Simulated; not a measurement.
**Charge state −1 of Sb_Al in AlN (F-43m)**

One charge state (−1) of a substitutional impurity in AlN (F-43m), run in a cell of 54 host atoms with 1 Al taken out and 1 Sb put in.

Method: plane-wave PAW DFT, r2SCAN; relaxation and single points of a defect supercell at fixed charge in a uniform background.

### 1. Set-up

The cell holds 54 atoms: 26 Al, 27 N and 1 Sb. Its edges and angles: a = 9.269 Å, b = 9.269 Å, c = 9.269 Å, α = 60.0°, β = 60.0°, γ = 60.0°. It derives from AlN (space group F-43m). Nearest the centre at fractional (0.333, 0.667, 0.667): Sb35 at 0.00 Å, N34 at 1.89 Å, N30 at 1.89 Å, N18 at 1.89 Å, N36 at 1.89 Å, Al23 at 3.09 Å, Al31 at 3.09 Å, Al5 at 3.09 Å. The cell carries charge −1.

Structure file:

```xyz
54
Lattice="0.0000 6.5542 6.5542 6.5542 0.0000 6.5542 6.5542 6.5542 0.0000" Properties=species:S:1:pos:R:3 pbc="T T T"
Al    0.0000    0.0000    0.0000
N     1.0924    1.0924    1.0924
Al    2.1847    2.1847    0.0000
N     3.2771    3.2771    1.0924
Al    4.3695    4.3695    0.0000
N     5.4618    5.4618    1.0924
Al    2.1847    0.0000    2.1847
N     3.2771    1.0924    3.2771
Al    4.3695    2.1847    2.1847
N     5.4618    3.2771    3.2771
Al    6.5542    4.3695    2.1847
N     7.6466    5.4618    3.2771
Al    4.3695    0.0000    4.3695
N     5.4618    1.0924    5.4618
Al    6.5542    2.1847    4.3695
N     7.6466    3.2771    5.4618
Al    8.7389    4.3695    4.3695
N     9.8313    5.4618    5.4618
Al    0.0000    2.1847    2.1847
N     1.0924    3.2771    3.2771
Al    2.1847    4.3695    2.1847
N     3.2771    5.4618    3.2771
Al    4.3695    6.5542    2.1847
N     5.4618    7.6466    3.2771
Al    2.1847    2.1847    4.3695
N     3.2771    3.2771    5.4618
Al    4.3695    4.3695    4.3695
N     5.4618    5.4618    5.4618
Al    6.5542    6.5542    4.3695
N     7.6466    7.6466    5.4618
Al    4.3695    2.1847    6.5542
N     5.4618    3.2771    7.6466
Al    6.5542    4.3695    6.5542
N     7.6466    5.4618    7.6466
Sb    8.7389    6.5542    6.5542
N     9.8313    7.6466    7.6466
Al    0.0000    4.3695    4.3695
N     1.0924    5.4618    5.4618
Al    2.1847    6.5542    4.3695
N     3.2771    7.6466    5.4618
Al    4.3695    8.7389    4.3695
N     5.4618    9.8313    5.4618
Al    2.1847    4.3695    6.5542
N     3.2771    5.4618    7.6466
Al    4.3695    6.5542    6.5542
N     5.4618    7.6466    7.6466
Al    6.5542    8.7389    6.5542
N     7.6466    9.8313    7.6466
Al    4.3695    4.3695    8.7389
N     5.4618    5.4618    9.8313
Al    6.5542    6.5542    8.7389
N     7.6466    7.6466    9.8313
Al    8.7389    8.7389    8.7389
N     9.8313    9.8313    9.8313
```

Known beforehand: the electronic dielectric constant, 4.64, and the static one, 8.51, computed on the host (DFPT, PBEsol, on the r2SCAN cell), and a cell off the functional's own equilibrium shifts the ionic part.

The cell's shortest repeat is 9.3 Å.

The total moment is held at 1 μB.

### 2. Relaxing the atoms, r2SCAN

Each atom starts 0.05 Å or so off its site in a random direction: a symmetric start keeps its symmetry, and would miss off-centre moves and Jahn–Teller distortions. Forces are taken at one point at (¼, ¼, ¼). The cell holds 1 electron more than the neutral one, with a uniform background that keeps it neutral on the whole. The electron count is odd, so at least one spin is unpaired; this run locks the moment at 1 μB.

Input file qm1_M1.relax/input.yaml:

```yaml
crystal:
  lattice:
    - [0.0, 6.55418986, 6.55418986]
    - [6.55418986, 0.0, 6.55418986]
    - [6.55418986, 6.55418986, 0.0]
  atoms:
    - { symbol: Al, position: [0.0, 0.0, 0.0] }
    - { symbol: "N", position: [0.08333333, 0.08333333, 0.08333333] }
    - { symbol: Al, position: [0.0, 0.0, 0.33333333] }
    - { symbol: "N", position: [0.08333333, 0.08333333, 0.41666667] }
    - { symbol: Al, position: [0.0, 0.0, 0.66666667] }
    - { symbol: "N", position: [0.08333333, 0.08333333, 0.75] }
    - { symbol: Al, position: [0.0, 0.33333333, 0.0] }
    - { symbol: "N", position: [0.08333333, 0.41666667, 0.08333333] }
    - { symbol: Al, position: [0.0, 0.33333333, 0.33333333] }
    - { symbol: "N", position: [0.08333333, 0.41666667, 0.41666667] }
    - { symbol: Al, position: [0.0, 0.33333333, 0.66666667] }
    - { symbol: "N", position: [0.08333333, 0.41666667, 0.75] }
    - { symbol: Al, position: [0.0, 0.66666667, 0.0] }
    - { symbol: "N", position: [0.08333333, 0.75, 0.08333333] }
    - { symbol: Al, position: [0.0, 0.66666667, 0.33333333] }
    - { symbol: "N", position: [0.08333333, 0.75, 0.41666667] }
    - { symbol: Al, position: [0.0, 0.66666667, 0.66666667] }
    - { symbol: "N", position: [0.08333333, 0.75, 0.75] }
    - { symbol: Al, position: [0.33333333, 0.0, 0.0] }
    - { symbol: "N", position: [0.41666667, 0.08333333, 0.08333333] }
    - { symbol: Al, position: [0.33333333, 0.0, 0.33333333] }
    - { symbol: "N", position: [0.41666667, 0.08333333, 0.41666667] }
    - { symbol: Al, position: [0.33333333, 0.0, 0.66666667] }
    - { symbol: "N", position: [0.41666667, 0.08333333, 0.75] }
    - { symbol: Al, position: [0.33333333, 0.33333333, 0.0] }
    - { symbol: "N", position: [0.41666667, 0.41666667, 0.08333333] }
    - { symbol: Al, position: [0.33333333, 0.33333333, 0.33333333] }
    - { symbol: "N", position: [0.41666667, 0.41666667, 0.41666667] }
    - { symbol: Al, position: [0.33333333, 0.33333333, 0.66666667] }
    - { symbol: "N", position: [0.41666667, 0.41666667, 0.75] }
    - { symbol: Al, position: [0.33333333, 0.66666667, 0.0] }
    - { symbol: "N", position: [0.41666667, 0.75, 0.08333333] }
    - { symbol: Al, position: [0.33333333, 0.66666667, 0.33333333] }
    - { symbol: "N", position: [0.41666667, 0.75, 0.41666667] }
    - { symbol: Sb, position: [0.33333333, 0.66666667, 0.66666667] }
    - { symbol: "N", position: [0.41666667, 0.75, 0.75] }
    - { symbol: Al, position: [0.66666667, 0.0, 0.0] }
    - { symbol: "N", position: [0.75, 0.08333333, 0.08333333] }
    - { symbol: Al, position: [0.66666667, 0.0, 0.33333333] }
    - { symbol: "N", position: [0.75, 0.08333333, 0.41666667] }
    - { symbol: Al, position: [0.66666667, 0.0, 0.66666667] }
    - { symbol: "N", position: [0.75, 0.08333333, 0.75] }
    - { symbol: Al, position: [0.66666667, 0.33333333, 0.0] }
    - { symbol: "N", position: [0.75, 0.41666667, 0.08333333] }
    - { symbol: Al, position: [0.66666667, 0.33333333, 0.33333333] }
    - { symbol: "N", position: [0.75, 0.41666667, 0.41666667] }
    - { symbol: Al, position: [0.66666667, 0.33333333, 0.66666667] }
    - { symbol: "N", position: [0.75, 0.41666667, 0.75] }
    - { symbol: Al, position: [0.66666667, 0.66666667, 0.0] }
    - { symbol: "N", position: [0.75, 0.75, 0.08333333] }
    - { symbol: Al, position: [0.66666667, 0.66666667, 0.33333333] }
    - { symbol: "N", position: [0.75, 0.75, 0.41666667] }
    - { symbol: Al, position: [0.66666667, 0.66666667, 0.66666667] }
    - { symbol: "N", position: [0.75, 0.75, 0.75] }
  host:
    repeats: [3, 3, 3]
    atoms:
      - { symbol: Al, position: [0.0, 0.0, 0.0] }
      - { symbol: "N", position: [0.25, 0.25, 0.25] }
total_charge: -1
basis:
  ecutwfc: 500
  xc_grid: 2
hamiltonian:
  xc: r2scan
  pseudopotentials: { kind: paw, paw: { folder: soft_1 } }
kpoints:
  mp_grid: { grid: [1, 1, 1], shift: [0.25, 0.25, 0.25] }
magnetization:
  spin_polarized: true
  initial_magnetization: 1
  spin_locking: { lock_magnetization: hard }
scf:
  occupations: { method: fixed }
  max_iter: 100
output:
  forces: true
  charged_corrections:
    epsilon: 4.64
    static_epsilon: 8.51
    defect_position: [0.333333, 0.666667, 0.666667]
relax:
  f_tol: 0.02
  max_steps: 80
  random_displacement: { amplitude: 0.05, seed: 109 }
checkpoint:
  write: "../qm1_M1.relax.run"
  compress: false
  write_wavefunctions: true
  write_every: 100000
```

Run with:

```bash
dft run input.yaml --threads 4 --pin off --max-ram 7536MiB --backend cpu --events-out ev --progress --plain --runs-dir out
```

Numbers of over 12 decimals in the logs are rounded to 6 here.

Output:

```text
[... repeated set-up lines and file paths are left out, and long positions are rounded to six places ...]
Warning: This run holds its total moment fixed (magnetization.spin_locking.lock_magnetization: hard) and mixes its density by anderson or broyden (scf.mixing.algorithm, typed or taken by auto). [...]
Engine: dft, aarch64-unknown-linux-gnu
Pseudopotentials: kind: paw
Pseudopotential: Al, paw, valence charge 3, recommended cutoff 500 eV (meta_gga), soft_1/Al.paw
Pseudopotential: N, paw, valence charge 5, recommended cutoff 500 eV (meta_gga), soft_1/N.paw
Pseudopotential: Sb, paw, valence charge 15, recommended cutoff 500 eV (meta_gga), soft_1/Sb.paw
Functional definition: r2SCAN
  parameter k0 = 0.174
  parameter k1 = 0.065
  parameter a1 = 4.9479
  exchange = r2scan_x(k0 = k0, k1 = k1, a1 = a1)
  correlation = r2scan_c
Crystal: 54 atoms, lattice volume = 563.102 Å³
Basis set: ecut = 500 eV, 14331 PW (Γ), exchange–correlation on 144×144×144 points (8 copies of the dense FFT grid, shifted against one another)
Bands: 169, of which v1, the nominal top of the filled ones, is band 115 counted from 1 (114 counted from 0)
Symmetry: 1 space group operations
k-points: 1
Non-local potential: Al, projectors of the file, l = 0: 2, l = 1: 2, l = 2: 1
Non-local potential: N, projectors of the file, l = 0: 2, l = 1: 2, l = 2: 1
Non-local potential: Sb, projectors of the file, l = 0: 2, l = 1: 2, l = 2: 2, l = 3: 1
PAW form: soft (Blöchl's): semilocal exchange-correlation on the pseudo side does not see the compensation charge
PAW frozen core: Al, regenerated for the run's functional (the file was generated under x = pbe(κ = 0.804, μ = 0.219515), c = pbe(β = 0.066725))
PAW frozen core: N, regenerated for the run's functional (the file was generated under x = pbe(κ = 0.804, μ = 0.219515), c = pbe(β = 0.066725))
PAW frozen core: Sb, regenerated for the run's functional (the file was generated under x = pbe(κ = 0.804, μ = 0.219515), c = pbe(β = 0.066725))
PAW one-centre angular grid: Al, 302 points (default); XC on 160 Gauss nodes
PAW one-centre angular grid: N, 302 points (default); XC on 160 Gauss nodes
PAW one-centre angular grid: Sb, 590 points (default); XC on 160 Gauss nodes
Initial density: superposition of atomic densities (chi_scale 0.1, normalization cell, long waves kept (reshape's long-wave potential 0.02 eV rms))
Starting moments: Σ|m| = 1 μB on 54 of 54 sites
Initial wavefunctions: pseudopotential atomic-orbital guess
Functional: x = r2scan, c = r2scan; τ floored in thin density (d = 2e-4 eV/Å³)
SCF iter   1: F=—  HF=-31027.880048 eV  |F-HF|=—  |Δ(HF+E_count)|=         —  Δρ=6.70e-2 (↑6.55e-2 ↓6.70e-2)  dr2=1.25e2  dr2_τ=3.66e0  dr2_m=1.06e-2  M=1.000 μB ∫|m|=1.001 μB  β_m=1.20  ethr=3.10e-3  ⟨swp⟩=5.0  Hψ=1125  notcnv=0  defer=102
preconditioner: auto → Resta (q_TF=auto, 2.348 Å⁻¹)  ε∞=3.3  [insulator: Δε(μ)=0.095 eV  Ē_g=15.285 eV  n_scr=136 (ndim 8)  ℏωp=23.2 eV  f_vac=0.000  ε∞_Penn≈3.3]
spin=Collinear: Resta preconditioning applied to the charge; magnetization (m = ρ↑ − ρ↓) channel mixes plain (no charge-response kernel on spin).
SCF iter   2: F=—  HF=-31003.822971 eV  |F-HF|=—  |Δ(HF+E_count)|=    2.41e1  Δρ=3.46e-2 (↑3.45e-2 ↓3.46e-2)  dr2=3.36e1  dr2_τ=2.68e-1  dr2_m=9.42e-4  M=1.000 μB ∫|m|=1.117 μB  β_m=1.20  ethr=3.10e-3  ⟨swp⟩=3.0  Hψ=596  notcnv=0  defer=104  κ⁻¹=1.0e0(r=1)
SCF iter   3: F=—  HF=-30999.747655 eV  |F-HF|=—  |Δ(HF+E_count)|=    4.08e0  Δρ=1.75e-2 (↑1.75e-2 ↓1.74e-2)  dr2=4.11e0  dr2_τ=4.45e-2  dr2_m=2.28e-3  M=1.000 μB ∫|m|=1.301 μB  β_m=1.20  ethr=3.10e-3  ⟨swp⟩=3.0  Hψ=593  notcnv=0  defer=104  κ⁻¹=5.9e-2(r=2)
SCF iter   4: F=—  HF=-31000.192702 eV  |F-HF|=—  |Δ(HF+E_count)|=   4.45e-1  Δρ=1.17e-2 (↑1.17e-2 ↓1.17e-2)  dr2=1.53e0  dr2_τ=2.21e-2  dr2_m=6.06e-3  M=1.000 μB ∫|m|=1.638 μB  β_m=1.20  ethr=1.80e-3  ⟨swp⟩=2.0  Hψ=306  notcnv=0  defer=104  κ⁻¹=6.0e-3(r=3)
SCF iter   5: F=—  HF=-31000.510990 eV  |F-HF|=—  |Δ(HF+E_count)|=   3.18e-1  Δρ=2.73e-3 (↑2.33e-3 ↓2.73e-3)  dr2=2.54e-1  dr2_τ=1.03e-3  dr2_m=1.54e-3  M=1.000 μB ∫|m|=2.465 μB  β_m=1.20  ethr=6.70e-4  ⟨swp⟩=3.0  Hψ=473  notcnv=0  defer=105  κ⁻¹=3.6e-4(r=4)
SCF iter   6: F=—  HF=-31000.505144 eV  |F-HF|=—  |Δ(HF+E_count)|=   5.85e-3  Δρ=2.36e-3 (↑2.05e-3 ↓2.36e-3)  dr2=1.97e-1  dr2_τ=6.71e-4  dr2_m=7.27e-4  M=1.000 μB ∫|m|=2.465 μB  β_m=1.20  ethr=1.11e-4  ⟨swp⟩=2.0  Hψ=358  notcnv=0  defer=105  κ⁻¹=7.5e-5(r=5)
SCF iter   7: F=—  HF=-31000.492515 eV  |F-HF|=—  |Δ(HF+E_count)|=   1.26e-2  Δρ=9.39e-4 (↑9.39e-4 ↓7.70e-4)  dr2=1.37e-2  dr2_τ=1.40e-4  dr2_m=1.22e-3  M=1.000 μB ∫|m|=2.412 μB  β_m=1.20  ethr=8.61e-5  ⟨swp⟩=3.0  Hψ=482  notcnv=0  defer=105  κ⁻¹=1.0e-5(r=6)
SCF iter   8: F=—  HF=-31000.496977 eV  |F-HF|=—  |Δ(HF+E_count)|=   4.46e-3  Δρ=5.11e-4 (↑5.11e-4 ↓4.78e-4)  dr2=5.72e-3  dr2_τ=4.16e-5  dr2_m=4.63e-5  M=1.000 μB ∫|m|=2.369 μB  β_m=1.20  ethr=5.99e-6  ⟨swp⟩=3.0  Hψ=479  notcnv=0  defer=105  κ⁻¹=1.0e-5(r=7)
SCF iter   9: F=—  HF=-31000.497273 eV  |F-HF|=—  |Δ(HF+E_count)|=   2.96e-4  Δρ=2.78e-4 (↑2.78e-4 ↓2.71e-4)  dr2=1.36e-3  dr2_τ=1.24e-5  dr2_m=6.74e-5  M=1.000 μB ∫|m|=2.349 μB  β_m=1.20  ethr=2.50e-6  ⟨swp⟩=3.0  Hψ=573  notcnv=0  defer=105  κ⁻¹=6.8e-6(r=8)
[...]
relax step  21: F+E_penalty+E_count = -31005.43517709 eV  Δ(F+E_penalty+E_count) = -8.123e-4 eV  max|allowed force component| = 2.379e-2 eV/Å  Δτ_max = 0.0114 Å  (9 SCF iters, accepted)
[...]
relax step  22: F+E_penalty+E_count = -31005.43532855 eV  Δ(F+E_penalty+E_count) = -1.515e-4 eV  max|allowed force component| = 1.530e-2 eV/Å  Δτ_max = 0.0052 Å  (8 SCF iters, accepted)
NSCF: frozen V_eff on 1 k-points
the band table was solved once a step of the walk had ended and its energy, with any forces and stress, was formed, with the checks that follow a solve (1897 applications of the Hamiltonian). They found nothing against the state; [...]
iter 1 solved again at ethr=3.60e-12 eV; its pass at ethr=3.10e-3 eV (dr2=8.25e-9 eV) is discarded
SCF iter   1: F=—  HF=-31005.435329 eV  |F-HF|=—  |Δ(HF+E_count)|=         —  Δρ=7.83e-7 (↑7.72e-7 ↓7.83e-7)  dr2=8.21e-9  dr2_τ=8.60e-11  dr2_m=6.31e-11  M=1.000 μB ∫|m|=1.187 μB  β_m=1.20  ethr=3.60e-12  ⟨swp⟩=1.0  Hψ=944  notcnv=0
SCF iter   2: F=-31005.435329 eV  HF=-31005.435329 eV  |F-HF|=3.44e-9  |Δ(HF+E_count)|=   3.22e-9  Δρ=5.78e-7 (↑5.78e-7 ↓5.77e-7)  dr2=4.39e-9  dr2_τ=4.48e-11  dr2_m=4.02e-12  M=1.000 μB ∫|m|=1.187 μB  ethr=3.58e-12  ⟨swp⟩=3.0  Hψ=659  notcnv=0
SCF 23 converged in 2 iterations: F = -31005.435329 eV  dr2 = 4.39e-9
NSCF: frozen V_eff on 1 k-points
the band table was solved once a step of the walk had ended and its energy, with any forces and stress, was formed, with the checks that follow a solve (1294 applications of the Hamiltonian). They found nothing against the state; [...]
SCF converged after 2 iterations
Stability not checked: this state was not tested for a lower state beside it, because the mixer in use, unlike msr1, does not test its closes by its own steps (another_mixer; see scf.mixing.algorithm and scf.lower_state_search)
Magnetization: 1.0000 μB (115.0000 up, 114.0000 down)
Absolute magnetization: 1.1931 μB (∫|ρ↑−ρ↓|, with the PAW one-centre terms)
Spin contamination: 0.0083 ħ² per cell (⟨S²⟩ above its minimum at these occupations)
Per-site moments (μB) at R_I (Å): [(0.000347238, 0.771648), (0.000390118, 0.777685), (0.000520531, 0.777534), [... 51 left out ...]
Free energy (F): -31005.435329 eV
Harris-Foulkes:  -31005.435329 eV  (|F-HF|=3.44e-9)
Internal energy: -31005.435329 eV  (E = F + TS)
E sigma→0 (E₀):  -31005.435329 eV
Fermi energy:    10.474151 (↑ 10.474151, ↓ 10.092498) eV
--- Per-component energies (eV) ---
  E_band       = 211.418542
  E_kinetic    = 4439.457179
  E_local      = -7593.393999  (includes V_loc(G=0)·N_el)
  E_nonlocal   = 1564.521590
  E_hartree    = 2963.315446
  E_xc         = -2670.361115
  E_vxc        = -3267.228407  (∫ρ·V_xc dr)
  E_paw        = -20429.999538  (= ΣΔE_a)
  E_vpaw       = -1033.472100  (= ΣTr[D̂ρ^β])
  E_aug_tail   = -0.000107  (compensation charges beyond the density's cutoff)
  E_vtau       = 174.903666  (kinetic-family band-sum trace: ∫τ·v_τ [+ j·A + Jᵃ·Aᵃ] dr)
  E_ewald      = -9277.119781
  E_core_change = -1.855003  (= ΣΔE_core)
  E_smearing   = -0.000000  (= −TS)
  E_closure    = -0.000000  (closes the sum)
  E_deformation_potential = -17.560854  (in the stress; not in F)
  Σ components = -31005.435329   (vs F -31005.435329, Δ=0.00e0)
--- Forces (eV/Å), atoms counted from 1 ---
  atom   1  Al     0.00013827     0.00126697    -0.00326832
  atom   2  N      0.00074018     0.00132181    -0.00047718
  [... 2 atoms left out ...]
  atom   5  Al    -0.00573270     0.00506811    -0.00834968
  [... 7 atoms left out ...]
  atom  13  Al    -0.00289579    -0.00756149     0.00421894
  [... 4 atoms left out ...]
  atom  18  N      0.00552701    -0.00155517    -0.00168450
  [... 4 atoms left out ...]
  atom  23  Al     0.00395500    -0.00359489     0.00541609
  [... 6 atoms left out ...]
  atom  30  N     -0.00337553     0.00364463     0.00140183
  atom  31  Al     0.00431816     0.00389133    -0.00890119
  [... 2 atoms left out ...]
  atom  34  N      0.00461506     0.00417293     0.00529860
  atom  35  Sb     0.00590284    -0.00948560    -0.01525287
  atom  36  N     -0.00799517    -0.01032024     0.00517846
  [... 16 atoms left out ...]
  atom  53  Al    -0.00241960     0.00226018     0.00358047
  [... 1 atom left out ...]
  max |Σ_I F_I| component: 1.80e-2 eV/Å
--- Charged-cell corrections in eV (Makov–Payne, q = -1.000 e, ε = 8.510) ---
  F (periodic)     = -31005.435329  (uncorrected; the corrections below are reported, never added to it)
  E_corr1          = +0.295917  (monopole, q²α_M/2εL)
  F Makov-Payne    = -31005.139412  (F + E_corr1; no measured alignment; for a localised charge, not one spread in a band: unchecked)
  no potential alignment in this run, which stands beside a crystal: run the host's input off dft write-host-input, and read the two finished runs by dft place-levels (neither reads a slab, a wire or a sheet, whose cell leaves a vacuum)
--- Band table (eV) ---
  k-point 0 ↑: bands = ["-20.4598", "-20.4555", "-20.2899", "-20.2870", [... 161 left out ...] "18.7710", "18.7974", "18.8980", "19.0172"]
  k-point 0 ↓: bands = ["-20.4302", "-20.4120", "-20.2258", "-20.2133", [... 161 left out ...] "18.8326", "18.8762", "18.9428", "19.0372"]
--- Relaxed structure (22 steps of the walk, 19 accepted, 0 SCFs on fresh bases) ---
  F+E_penalty+E_count = -31005.43532855 eV   max|allowed force component| = 1.530e-2 eV/Å
  atoms:
    - { symbol: Al, position: [-0.000565, 0.001190, -0.001670] }
    - { symbol: N, position: [0.082737, 0.083556, 0.082823] }
    [... 2 atoms left out ...]
    - { symbol: Al, position: [-0.008363, 0.010906, 0.663443] }
    [... 7 atoms left out ...]
    - { symbol: Al, position: [0.000571, 0.666645, -0.000268] }
    [... 4 atoms left out ...]
    - { symbol: N, position: [0.030957, 0.778171, 0.757779] }
    [... 4 atoms left out ...]
    - { symbol: Al, position: [0.334415, 0.005423, 0.662075] }
    [... 6 atoms left out ...]
    - { symbol: N, position: [0.444720, 0.364232, 0.757902] }
    - { symbol: Al, position: [0.331254, 0.664738, -0.004562] }
    [... 2 atoms left out ...]
    - { symbol: N, position: [0.423148, 0.756627, 0.405443] }
    - { symbol: Sb, position: [0.308778, 0.642121, 0.709278] }
    - { symbol: N, position: [0.430270, 0.763722, 0.743984] }
    [... 16 atoms left out ...]
    - { symbol: Al, position: [0.671969, 0.667936, 0.662050] }
    [... 1 atom left out ...]
```

Wall time 7 min (4 threads of Arm Neoverse V1, shared host); peak memory 1.9 GiB; 28 min of CPU time.

Step by step:

```csv
step,energy less that of the first step (eV),largest force component (eV/Å)
1,0.0000,4.0534
2,-2.8223,2.0762
3,-4.1105,0.7656
4,-4.4313,0.5686
5,-4.3754,1.1059
6,-4.6027,0.4159
7,-4.6665,0.4288
8,-4.7181,0.5370
9,-4.7703,0.2799
10,-4.7899,0.1957
11,-4.7979,0.4248
12,-4.8210,0.3411
13,-4.6420,1.4308
14,-4.8698,0.2098
15,-4.8571,0.5473
16,-4.8921,0.1331
17,-4.9067,0.1618
18,-4.9166,0.2430
19,-4.9285,0.1533
20,-4.9362,0.0539
21,-4.9370,0.0238
22,-4.9371,0.0153
```

Relaxation steps 5, 13, 15 were tried and not accepted.

The atoms that moved most (Å, from the sites as typed, ahead of the random displacement, the mean shift of all atoms taken out):

```csv
atom,dx,dy,dz,length
N30,-0.289,0.239,-0.156,0.407
N18,0.238,-0.289,-0.155,0.405
Sb35,0.121,0.122,-0.318,0.361
N36,0.053,0.053,0.183,0.198
N34,-0.028,-0.028,0.090,0.098
Al5,0.053,-0.072,0.021,0.092
Al47,-0.072,0.053,0.020,0.092
Al31,-0.040,-0.040,-0.022,0.061
```

The largest force component ends at 0.0153 eV/Å, within the tolerance of 0.02 eV/Å. The energy fell by 4.94 eV, counted from the randomly displaced start.

Neighbours of Sb35 at the end:

```csv
atom,distance (Å)
N18,2.141
N30,2.142
N36,2.153
N34,2.309
Al25,2.780
Al13,2.781
Al31,2.877
Al29,3.009
Al17,3.011
```

[end of part 1 of 2]

[Logs are printed without paths, hosts, clocks, repeated set-up lines and the standing remarks that a program may print on its own settings, such as how far it seeks lower states.]

[Hosts, paths, dates, database ids (printed as entryN), source tags and the programs' standing remarks are cut or masked in the printed files.]

[A defect's name tells the site on which it was built; relaxed atoms can leave that site.]

[For some hosts the program warned that the k-mesh of the response run may be too coarse for force constants and the static dielectric constant; such warnings are not shown here.]
